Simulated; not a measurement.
# GdTl3: parallel and opposed starts

Does GdTl3 prefer parallel or opposed moments?

Main program and level: unnamed code; PBEsol with U = 6 eV on Gd f; plane-wave spin-polarised DFT, collinear, default PAW files, self-consistent single point.

## Step 1: The starting structure

Symmetry: Pm-3m, No. 221, cubic system. Conventional cell: a = 4.690 Å, b = 4.690 Å, c = 4.690 Å, α = 90.00°, β = 90.00°, γ = 90.00°. Gd has 12 Tl at 3.32 Å nearest. Nearest to Tl lie 4 Gd at 3.32 Å and 8 Tl at 3.32 Å. Farther neighbours are not listed.

As a file:

```cif
data_structure
_symmetry_space_group_name_H-M 'P 1'
_symmetry_Int_Tables_number 1
_cell_length_a 4.6900
_cell_length_b 4.6900
_cell_length_c 4.6900
_cell_angle_alpha 90.000
_cell_angle_beta 90.000
_cell_angle_gamma 90.000
_cell_volume 103.16
loop_
_atom_site_label
_atom_site_type_symbol
_atom_site_fract_x
_atom_site_fract_y
_atom_site_fract_z
_atom_site_occupancy
Gd1 Gd 0.00000 0.00000 0.00000 1
Tl2 Tl 0.00000 0.50000 0.50000 1
Tl3 Tl 0.50000 0.00000 0.50000 1
Tl4 Tl 0.50000 0.50000 0.00000 1
```

## Step 2: Run 1 (ferro +)

A self-consistent run from these starting moments shows which magnetic state they lead to.

All moments start parallel, the simplest order.

input.yaml reads:

```yaml
crystal:
  lattice:
    - [4.69, 0.0, 0.0]
    - [0.0, 4.69, 0.0]
    - [0.0, 0.0, 4.69]
  atoms:
    - { symbol: Gd, position: [0.0, 0.0, 0.0], spin: 7.0 }
    - { symbol: Tl, position: [0.0, 0.5, 0.5] }
    - { symbol: Tl, position: [0.5, 0.0, 0.5] }
    - { symbol: Tl, position: [0.5, 0.5, 0.0] }
magnetization:
  spin_polarized: true
kpoints:
  mp_grid: { grid: [8, 8, 8] }
hamiltonian:
  xc: pbesol
  hubbard:
    sites: [{ species: Gd, l: f, u_eff: 6.0 }]
    projectors: ortho-atomic
scf:
  occupations: { method: fermi_dirac, width: 0.1 }
  lower_state_search: "off"
checkpoint:
  write: ground.run
  compress: false
  write_wavefunctions: false
  write_every: 100000
output:
  write_density: true
  write_potential: true
  elf: true
  volumetric_format: npy
```

On the command line:

```bash
$ dft run input.yaml --threads 4 --pin off --max-ram 8192MiB --backend cpu --events-out ev --progress --plain --runs-dir out
```

Numbers of over 12 decimals in the logs are rounded to 6 here.

Log:

```text
Engine: dft, aarch64-unknown-linux-gnu
Pseudopotentials: kind: paw
Pseudopotential: Gd, paw, valence charge 18, recommended cutoff 420 eV (normal), Gd.paw
Pseudopotential: Tl, paw, valence charge 13, recommended cutoff 420 eV (normal), Tl.paw
Functional definition: PBEsol
  exchange = pbesol_x
  correlation = pbesol_c
Crystal: 4 atoms, lattice volume = 103.162 Å³
Basis set: ecut = 420 eV, 2007 PW (Γ)
Bands: 39, of which v1, the nominal top of the filled ones, is band 29 counted from 1 (28 counted from 0)
Symmetry: 48 space group operations
Space group: Pm-3m (ITA 221), of the structure as read, at distance tolerance 4.7e-5 Å
Magnetic group: BNS 221.92 (UNI 1594), of the structure as read, at distance tolerance 4.7e-5 Å
k-points: 35 of 512
Non-local potential: Gd, projectors of the file, l = 0: 3, l = 1: 2, l = 2: 2, l = 3: 3
Non-local potential: Tl, projectors of the file, l = 0: 2, l = 1: 2, l = 2: 2, l = 3: 1
PAW form: soft (Blöchl's): semilocal exchange-correlation on the pseudo side does not see the compensation charge
PAW frozen core: Gd, regenerated for the run's functional, and the local potential with it (the file was generated under x = pbe(κ = 0.804, μ = 0.219515), c = pbe(β = 0.066725))
PAW frozen core: Tl, regenerated for the run's functional, and the local potential with it (the file was generated under x = pbe(κ = 0.804, μ = 0.219515), c = pbe(β = 0.066725))
PAW one-centre angular grid: Gd, 590 points (default); XC on 64 Gauss nodes
PAW one-centre angular grid: Tl, 590 points (default); XC on 64 Gauss nodes
Initial density: superposition of atomic densities (chi_scale 0.1, normalization cell)
Starting moments: Σ|m| = 7 μB on 1 of 4 sites
Initial wavefunctions: pseudopotential atomic-orbital guess
Functional: x = pbesol(κ = 0.804, μ = 0.123457), c = pbesol(β = 0.046)
SCF iter   1: F=—  HF=-43113.959085 eV  |F-HF|=—  |Δ(HF+E_count)|=         —  Δρ=1.71e-1 (↑1.35e-1 ↓1.71e-1)  dr2=1.94e0  dr2_m=2.19e1  M=7.540 μB ∫|m|=7.683 μB  β_m=1.00  ethr=3.10e-3  ⟨swp⟩=6.3  Hψ=10535  notcnv=0  defer=2
preconditioner: auto → Kerker (q_TF=auto, 2.471 Å⁻¹)  [metal: Δε(μ)=0.012 eV  Ē_g=12.801 eV  σ=0.100 eV  W_gap=0.03  n_scr=26 (ndim 8)  ℏωp=27.1 eV  f_vac=0.000  D(μ)=1.90/eV (n_scr^D=6)]
spin=Collinear: Kerker preconditioning applied to the charge; magnetization (m = ρ↑ − ρ↓) channel mixes plain (no charge-response kernel on spin).
SCF iter   2: F=—  HF=-43109.847865 eV  |F-HF|=—  |Δ(HF+E_count)|=    4.11e0  Δρ=2.47e-2 (↑9.51e-3 ↓2.47e-2)  dr2=8.77e-1  dr2_m=1.34e-1  M=7.306 μB ∫|m|=7.460 μB  β_m=0.30  ethr=3.10e-3  ⟨swp⟩=2.4  Hψ=6046  notcnv=0  defer=98
SCF iter   3: F=—  HF=-43113.341642 eV  |F-HF|=—  |Δ(HF+E_count)|=    3.49e0  Δρ=1.21e-2 (↑1.21e-2 ↓1.17e-2)  dr2=6.63e-2  dr2_m=1.19e-1  M=7.289 μB ∫|m|=7.432 μB  β_m=0.30  ethr=1.54e-3  ⟨swp⟩=2.7  Hψ=5897  notcnv=0  defer=98
SCF iter   4: F=—  HF=-43114.811462 eV  |F-HF|=—  |Δ(HF+E_count)|=    1.47e0  Δρ=7.80e-3 (↑7.80e-3 ↓7.36e-3)  dr2=1.83e-2  dr2_m=5.08e-2  M=7.270 μB ∫|m|=7.405 μB  β_m=0.30  ethr=1.16e-4  ⟨swp⟩=2.8  Hψ=5907  notcnv=0  defer=98
SCF iter   5: F=—  HF=-43115.504779 eV  |F-HF|=—  |Δ(HF+E_count)|=   6.93e-1  Δρ=6.40e-3 (↑6.40e-3 ↓4.21e-3)  dr2=6.07e-3  dr2_m=2.57e-2  M=7.258 μB ∫|m|=7.388 μB  β_m=0.30  ethr=3.21e-5  ⟨swp⟩=2.2  Hψ=5042  notcnv=0  defer=94
SCF iter   6: F=—  HF=-43115.836283 eV  |F-HF|=—  |Δ(HF+E_count)|=   3.32e-1  Δρ=4.39e-3 (↑4.39e-3 ↓2.74e-3)  dr2=2.30e-3  dr2_m=1.18e-2  M=7.247 μB ∫|m|=7.374 μB  β_m=0.30  ethr=1.07e-5  ⟨swp⟩=2.0  Hψ=5166  notcnv=0  defer=94
SCF iter   7: F=—  HF=-43115.999607 eV  |F-HF|=—  |Δ(HF+E_count)|=   1.63e-1  Δρ=2.48e-3 (↑2.10e-3 ↓2.48e-3)  dr2=2.55e-4  dr2_m=4.90e-3  M=7.239 μB ∫|m|=7.362 μB  β_m=0.30  ethr=4.04e-6  ⟨swp⟩=2.0  Hψ=5003  notcnv=0  defer=94
SCF iter   8: F=—  HF=-43116.081105 eV  |F-HF|=—  |Δ(HF+E_count)|=   8.15e-2  Δρ=1.65e-3 (↑1.55e-3 ↓1.65e-3)  dr2=4.80e-5  dr2_m=2.40e-3  M=7.233 μB ∫|m|=7.354 μB  β_m=0.30  ethr=4.48e-7  ⟨swp⟩=2.1  Hψ=4668  notcnv=0  defer=94
SCF iter   9: F=—  HF=-43116.122229 eV  |F-HF|=—  |Δ(HF+E_count)|=   4.11e-2  Δρ=1.20e-3 (↑8.43e-4 ↓1.20e-3)  dr2=1.61e-4  dr2_m=9.64e-4  M=7.229 μB ∫|m|=7.347 μB  β_m=0.30  ethr=8.43e-8  ⟨swp⟩=2.5  Hψ=5739  notcnv=0  defer=94
SCF iter  10: F=—  HF=-43116.142785 eV  |F-HF|=—  |Δ(HF+E_count)|=   2.06e-2  Δρ=7.79e-4 (↑7.12e-4 ↓7.79e-4)  dr2=7.52e-6  dr2_m=5.25e-4  M=7.225 μB ∫|m|=7.342 μB  β_m=0.30  ethr=8.43e-8  ⟨swp⟩=2.0  Hψ=4667  notcnv=0  defer=94
SCF iter  11: F=—  HF=-43116.152937 eV  |F-HF|=—  |Δ(HF+E_count)|=   1.02e-2  Δρ=5.25e-4 (↑4.92e-4 ↓5.25e-4)  dr2=3.26e-6  dr2_m=2.44e-4  M=7.223 μB ∫|m|=7.338 μB  β_m=0.30  ethr=1.32e-8  ⟨swp⟩=3.0  Hψ=5373  notcnv=0  defer=94
Mixer restart at iter 11: flushing history
spin-set hold released at iteration 11 (site moments contracting): the magnetisation degrees of freedom join the quasi-Newton model from the next iteration; the mixer history was flushed
SCF iter  12: F=—  HF=-43116.158020 eV  |F-HF|=—  |Δ(HF+E_count)|=   5.08e-3  Δρ=3.61e-4 (↑3.45e-4 ↓3.61e-4)  dr2=3.11e-6  dr2_m=1.17e-4  M=7.221 μB ∫|m|=7.335 μB  β_m=0.65  ethr=5.71e-9  ⟨swp⟩=3.0  Hψ=5304  notcnv=0  defer=90
SCF iter  13: F=—  HF=-43116.163115 eV  |F-HF|=—  |Δ(HF+E_count)|=   5.09e-3  Δρ=1.00e-4 (↑1.00e-4 ↓5.21e-5)  dr2=4.92e-6  dr2_m=5.34e-6  M=7.215 μB ∫|m|=7.326 μB  β_m=0.76  ethr=5.45e-9  ⟨swp⟩=3.1  Hψ=7008  notcnv=0  defer=90
SCF iter  14: F=—  HF=-43116.163117 eV  |F-HF|=—  |Δ(HF+E_count)|=   2.17e-6  Δρ=1.98e-5 (↑1.88e-5 ↓1.98e-5)  dr2=2.12e-7  dr2_m=3.25e-7  M=7.214 μB ∫|m|=7.325 μB  β_m=0.85  ethr=5.45e-9  ⟨swp⟩=2.0  Hψ=4732  notcnv=0  defer=89
SCF iter  15: F=—  HF=-43116.163118 eV  |F-HF|=—  |Δ(HF+E_count)|=   6.69e-7  Δρ=1.78e-5 (↑1.78e-5 ↓4.81e-6)  dr2=4.77e-7  dr2_m=7.43e-8  M=7.214 μB ∫|m|=7.325 μB  β_m=0.69  ethr=1.75e-10  ⟨swp⟩=7.2  Hψ=10819  notcnv=0
SCF iter  16: F=—  HF=-43116.163117 eV  |F-HF|=—  |Δ(HF+E_count)|=   3.14e-7  Δρ=4.94e-6 (↑4.94e-6 ↓2.43e-6)  dr2=5.08e-8  dr2_m=7.57e-9  M=7.214 μB ∫|m|=7.325 μB  β_m=0.85  ethr=1.75e-10  ⟨swp⟩=1.5  Hψ=8835  notcnv=0
SCF iter  17: F=-43116.163117 eV  HF=-43116.163117 eV  |F-HF|=1.73e-9  |Δ(HF+E_count)|=   1.94e-8  Δρ=6.87e-7 (↑6.87e-7 ↓5.62e-7)  dr2=1.28e-9  dr2_m=2.38e-10  M=7.214 μB ∫|m|=7.324 μB  ethr=8.91e-11  ⟨swp⟩=3.2  Hψ=6509  notcnv=0
SCF 1 converged in 17 iterations: F = -43116.163117 eV  dr2 = 1.28e-9
  greatest PAW one-centre occupation: 0.998 electrons in one spin orbital (limit 2), on the Gd atom at site 0 (counted from 0), in its partial waves of l = 0
SCF converged after 17 iterations
Magnetization: 7.2140 μB (32.1070 up, 24.8930 down)
Absolute magnetization: 7.3240 μB (∫|ρ↑−ρ↓|, with the PAW one-centre terms)
Spin contamination: 0.0420 ħ² per cell (⟨S²⟩ above its minimum at these occupations)
Per-site moments (μB) at R_I (Å): [(7.150167, 1.367986), (-0.0069893, 1.367986), (-0.0069893, 1.367986), (-0.0069893, 1.367986)]
Free energy (F): -43116.163117 eV
Harris-Foulkes:  -43116.163117 eV  (|F-HF|=1.73e-9)
Internal energy: -43116.106684 eV  (E = F + TS)
E sigma→0 (E₀):  -43116.134901 eV
Entropy (-TS):   -0.056433 eV (-14.108 meV/atom)
Fermi energy:    12.921860 eV
--- Per-component energies (eV) ---
  E_band       = 64.749838
  E_kinetic    = 1411.859102
  E_local      = -4381.748799  (includes V_loc(G=0)·N_el)
  E_nonlocal   = 1243.841235
  E_hartree    = 1712.077653
  E_xc         = -919.924014
  E_vxc        = -682.212816  (∫ρ·V_xc dr)
  E_hubbard    = 0.074307  (on-site DFT+U / exact-exchange correction)
  E_vhub       = -20.884177  (the Hubbard potential's part of the band-sum identity)
  E_paw        = -36401.203491  (= ΣΔE_a)
  E_vpaw       = -930.261189  (= ΣTr[D̂ρ^β])
  E_aug_tail   = 0.000102  (compensation charges beyond the density's cutoff)
  E_ewald      = -5781.858745
  E_core_change = 0.775966  (= ΣΔE_core)
  E_smearing   = -0.056433  (= −TS)
  E_closure    = -0.000000  (closes the sum)
  Σ components = -43116.163117   (vs F -43116.163117, Δ=0.00e0)
--- Band table (eV; the first three rows and the last of 70) ---
  k-point 0 ↑: bands = [... 25 lower, 4.3110, 4.3132, 8.9553, 8.9553, 11.5926, 11.5926, 11.5926, 14.8750, ... 6 higher]
  k-point 1 ↑: bands = [... 25 lower, 4.3126, 4.3144, 8.3435, 9.0274, 11.6070, 11.6070, 12.0243, 14.5296, ... 6 higher]
  k-point 2 ↑: bands = [... 25 lower, 4.3178, 4.3178, 7.1833, 9.2339, 11.6069, 11.6069, 12.7602, 13.2921, ... 6 higher]
  k-point 34 ↓: bands = [... 25 lower, 10.9686, 15.5060, 15.5060, 15.5060, 15.5433, 15.5433, 15.5433, 15.5973, ... 6 higher]
Occupation matrices written to <dir>
```

It took 7 s on 4 threads of Arm Neoverse V2, shared host; peak memory 0.58 GiB; 25 s of CPU time.

Reading the cycles: dr2 is the Hartree energy of the density residual (eV), the measure of convergence; HF is the Harris–Foulkes estimate of the energy, which meets the free energy F at convergence.

Site moment by atom:

| atom | site moment (μB) |
| --- | --- |
| Gd1 | 7.15 |
| Tl2 | -0.01 |
| Tl3 | -0.01 |
| Tl4 | -0.01 |

The run ends ferromagnetic, with moments up to 7.15 μB.

Spin density in the ac plane at fractional y = 0.000, with atoms of Gd and Tl within 0.2 Å of it.

Ten even steps from '0' (0 e/Å³) to '9' (13 e/Å³), each cell a mean:
```
73000000000015
10000000000001
00000000000000
00000000000000
00000000000000
00000000000000
00000000000000
00000000000000
00000000000000
00000000000000
00000000000000
00000000000000
42000000000003
94000000000017
```
Columns run along a (4.7 Å), rows up along c (4.7 Å). Atoms in or near the plane, at fractional coordinates: Gd at (0.00, 0.00), Tl at (0.50, 0.50).

Valence density in the ac plane at fractional y = 0.000, with atoms of Gd and Tl within 0.2 Å of it. It is the smooth field of the valence electrons, not physical close to the nuclei.

Ten even steps from '0' (0 e/Å³) to '9' (13 e/Å³), each cell a mean:
```
85100000000036
32000000000013
00000000000000
00000000000000
00000011100000
00000133210000
00000256310000
00000145310000
00000012100000
00000000000000
00000000000000
21000000000001
64100000000025
96200000000038
```
Columns run along a (4.7 Å), rows up along c (4.7 Å). Atoms in or near the plane, at fractional coordinates: Gd at (0.00, 0.00), Tl at (0.50, 0.50).

ELF in the ac plane at fractional y = 0.000, with atoms of Gd and Tl within 0.2 Å of it. It is the smooth field of the valence electrons, not physical close to the nuclei.

Values, 14 rows by 14 columns, each cell a mean:
```
0.56 0.79 0.75 0.35 0.09 0.14 0.22 0.24 0.19 0.11 0.14 0.55 0.81 0.71
0.81 0.78 0.58 0.21 0.12 0.21 0.28 0.29 0.26 0.17 0.11 0.36 0.69 0.81
0.60 0.49 0.27 0.13 0.21 0.31 0.33 0.33 0.33 0.28 0.16 0.16 0.36 0.55
0.16 0.13 0.12 0.21 0.33 0.35 0.35 0.35 0.35 0.35 0.29 0.16 0.11 0.14
0.09 0.12 0.21 0.33 0.36 0.37 0.34 0.32 0.36 0.37 0.35 0.28 0.17 0.11
0.17 0.21 0.29 0.34 0.37 0.31 0.12 0.08 0.20 0.36 0.35 0.33 0.26 0.19
0.23 0.26 0.31 0.33 0.37 0.22 0.02 0.02 0.08 0.32 0.35 0.33 0.29 0.24
0.20 0.24 0.30 0.34 0.37 0.26 0.05 0.02 0.12 0.34 0.35 0.33 0.28 0.22
0.12 0.16 0.25 0.34 0.36 0.36 0.26 0.22 0.31 0.37 0.35 0.31 0.21 0.14
0.09 0.10 0.15 0.27 0.35 0.36 0.37 0.37 0.37 0.36 0.33 0.21 0.12 0.09
0.39 0.29 0.16 0.14 0.27 0.34 0.34 0.33 0.34 0.33 0.21 0.13 0.21 0.35
0.78 0.70 0.46 0.16 0.15 0.25 0.30 0.31 0.29 0.21 0.12 0.27 0.58 0.75
0.72 0.81 0.70 0.29 0.10 0.16 0.24 0.26 0.21 0.12 0.13 0.49 0.78 0.79
0.27 0.72 0.78 0.39 0.09 0.12 0.20 0.23 0.17 0.09 0.16 0.60 0.81 0.56
```
Columns run along a (4.7 Å), rows up along c (4.7 Å). Atoms in or near the plane, at fractional coordinates: Gd at (0.00, 0.00), Tl at (0.50, 0.50).

## Step 3: Order 2, typed as antiferro q=(1/2,1/2,1/2) +−

Wavevectors q are in fractions of the reciprocal vectors of the first cell as typed.

Opposed moments come next; the k mesh has the same density, so that energies compare.

This order needs a doubled cell of 8 atoms.

input.yaml, the sections that differ from step 2:

```yaml
crystal:
  lattice:
    - [9.38, 0.0, 0.0]
    - [4.69, 4.69, 0.0]
    - [4.69, 0.0, 4.69]
  atoms:
    - { symbol: Gd, position: [0.0, 0.0, 0.0], spin: 7.0 }
    - { symbol: Gd, position: [0.5, 0.0, 0.0], spin: -7.0 }
    - { symbol: Tl, position: [0.5, 0.5, 0.5] }
    - { symbol: Tl, position: [0.0, 0.5, 0.5] }
    - { symbol: Tl, position: [0.0, 0.0, 0.5] }
    - { symbol: Tl, position: [0.5, 0.0, 0.5] }
    - { symbol: Tl, position: [0.0, 0.5, 0.0] }
    - { symbol: Tl, position: [0.5, 0.5, 0.0] }
kpoints:
  mp_grid: { grid: [4, 8, 8] }
# magnetization, hamiltonian, scf, checkpoint: as in step 2
# output: removed
```

Log:

```text
[...]
Crystal: 8 atoms, lattice volume = 206.323 Å³
Basis set: ecut = 420 eV, 4015 PW (Γ)
Bands: 77, of which v1, the nominal top of the filled ones, is band 57 counted from 1 (56 counted from 0)
Symmetry: 48 space group operations
[...]
k-points: 19 of 256
[...]
Starting moments: Σ|m| = 14 μB on 2 of 8 sites
Starting magnetic order: antiferromagnet; a translation exchanges its spin sublattices: spin-degenerate at every k-point
[...]
SCF iter   1: F=—  HF=-86228.053123 eV  |F-HF|=—  |Δ(HF+E_count)|=         —  Δρ=1.54e-1 (↑1.54e-1 ↓1.54e-1)  dr2=3.88e0  dr2_m=4.39e1  M=0.000 μB ∫|m|=15.550 μB  β_m=1.00  ethr=3.10e-3  ⟨swp⟩=6.1  Hψ=5352  notcnv=0  defer=20
[...]
SCF iter  19: F=-86232.341911 eV  HF=-86232.341911 eV  |F-HF|=1.27e-8  |Δ(HF+E_count)|=   4.61e-7  Δρ=2.11e-6 (↑2.11e-6 ↓2.11e-6)  dr2=9.33e-9  dr2_m=7.49e-9  M=0.000 μB ∫|m|=14.803 μB  ethr=8.77e-11  ⟨swp⟩=3.0  Hψ=2932  notcnv=0
SCF 1 converged in 19 iterations: F = -86232.341911 eV  dr2 = 9.33e-9
[...]
SCF converged after 19 iterations
Magnetization: 0.0000 μB (57.0000 up, 57.0000 down)
Absolute magnetization: 14.8090 μB (∫|ρ↑−ρ↓|, with the PAW one-centre terms)
[...]
Per-site moments (μB) at R_I (Å): [(7.182460, 1.367986), (-7.182460, 1.367986), (-4.620919132535734e-16, 1.367986), (4.620919132535734e-16, 1.367986), (8.360030300327301e-16, 1.367986), (-8.360030300327301e-16, 1.367986), (1.867452399316475e-15, 1.367986), (-1.867452399316475e-15, 1.367986)]
Free energy (F): -86232.341911 eV
[...]
Internal energy: -86232.227783 eV  (E = F + TS)
E sigma→0 (E₀):  -86232.284847 eV
Entropy (-TS):   -0.114128 eV (-14.266 meV/atom)
Fermi energy:    12.914674 eV
[...]
Occupation matrices written to <dir>
```

Elapsed: 8.5 s, on 4 threads; peak memory 1.1 GiB.

Site moment by atom:

| atom | site moment (μB) |
| --- | --- |
| Gd1 | 7.18 |
| Gd2 | -7.18 |
| Tl3 | 0.00 |
| Tl4 | 0.00 |
| Tl5 | 0.00 |
| Tl6 | 0.00 |
| Tl7 | 0.00 |
| Tl8 | 0.00 |

The run ends antiferromagnetic, with moments up to 7.18 μB, 1.96 meV an atom below the first run in free energy.

(Continued in part 2 of 2.)

[Logs and program files are shortened in this print: banners, set-up blocks, solver, clock and traceback lines can be left out without a mark of their own.]

[Logs are printed without paths, hosts, clocks, repeated set-up lines and the standing remarks that a program may print on its own settings, such as how far it seeks lower states.]

[Hosts, paths, dates, database ids (printed as entryN), source tags and the programs' standing remarks are cut or masked in the printed files.]

[Where a cell is said to come from a database of computed structures, the database is the Materials Project.]
